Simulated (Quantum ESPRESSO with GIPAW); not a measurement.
# 15N lines in one cell of Al3B5N8: counting B neighbours

One ordered cell of 16 atoms, built on the structure of AlN, with part of the sites taken by another element. Each N has 4 neighbours, n of them B and the rest Al. The table gives each site's shielding less the mean over all N atoms of the cell; the macroscopic shape term cancels in that difference. The pure end compounds are not shown. GIPAW with PBEsol and plane-wave PAW files from pslibrary 1.0.0 recipes (Al n, N n, B n), cutoffs 55 and 333 Ry, a 4×4×4 mesh in every shielding run (Quantum ESPRESSO with GIPAW, a patched development version), without spin-orbit coupling. Atoms and cell are relaxed in pw.x beforehand, with a coarser mesh. The cell was built from an entry of the Crystallography Open Database, taken as a prototype, and need not be a stable phase.

The cell as used in the shielding run:

```
Al N B
1.0
     5.56643    0.00000    0.00000
    -2.78322    4.82067    0.00000
     0.00000    0.00000    4.53147
Al N B
3 8 5
Direct
  0.16799 0.83399 0.00001
  0.66601 0.33201 0.00001
  0.66601 0.83399 0.00001
  0.31614 0.18386 0.85369
  0.31614 0.63229 0.85369
  0.86771 0.18386 0.85369
  0.83333 0.66667 0.84588
  0.16667 0.33333 0.36516
  0.16922 0.83461 0.41103
  0.66539 0.33078 0.41103
  0.66539 0.83461 0.41103
  0.32907 0.17093 0.51148
  0.32907 0.65814 0.51148
  0.84186 0.17093 0.51148
  0.83333 0.66667 0.51717
  0.16667 0.33333 0.98316
```

| atom | like atoms | mean bond (Å) | n | σ_iso − mean, N (ppm) |
| --- | --- | --- | --- | --- |
| 7 | 1 | 1.691 | 1 | 23.1 |
| 4 | 3 | 1.687 | 2 | ? |
| 9 | 3 | 1.730 | 3 | -7.6 |
| 8 | 1 | 1.708 | 4 | -3.2 |

**Task.** Fit σ_iso − mean, N against x, the number n of B neighbours; judge whether a straight line is enough, and predict the withheld row (x = 2).

1. The 3 known rows give Σx = 8, Σy = 12.3, Σx² = 26 and Σxy = -12.5.

2. Slope b = (nΣxy − ΣxΣy)/(nΣx² − (Σx)²) = -9.7071 and intercept a = (Σy − bΣx)/n = 29.9857 ppm.

3. Residuals y − a − bx, in the order of the table: +2.8, -8.5, +5.6 ppm; r.m.s. 6.1 ppm, R² = 0.798. The line accounts for 80 % of the variance, but single rows lie well off it, so it is a rough guide only.

4. At x = 2, inside the fitted range, the line gives 10.6 ppm.

5. The run gives 1.0 ppm. The line misses by +9.6 ppm; that is within twice the r.m.s. of the fit. The rows are not monotonic, which a line can't follow.

On the line each B in place of Al lowers the shielding by 9.7 ppm within this cell. As a check without any fit, the differences weighted by the numbers of like atoms sum to zero, which fixes the withheld value up to rounding.

Measured cost of this study's runs, whether or not they are used above (PBEsol, Al3B5N8, 16 atoms, cutoff 55 Ry), all on 4 MPI ranks of Arm Neoverse V1, shared host:

| program | run | k-mesh | wall time |
| --- | --- | --- | --- |
| Quantum ESPRESSO's pw.x | cell relaxation | 2×2×3 | 2.6 min |
| Quantum ESPRESSO's pw.x | SCF | 4×4×4 | 43 s |
| Quantum ESPRESSO's gipaw.x | NMR shieldings | 4×4×4 | 6.8 min |

Each time is that of one step. Some steps read the files of earlier runs, which need not all be listed here.

[Logs are printed without paths, hosts, clocks, repeated set-up lines and the standing remarks that a program may print on its own settings, such as how far it seeks lower states.]

[Hosts, paths, dates, database ids (printed as entryN), source tags and the programs' standing remarks are cut or masked in the printed files.]

[This study's Quantum ESPRESSO runs used a patched development version (8.0dev).]
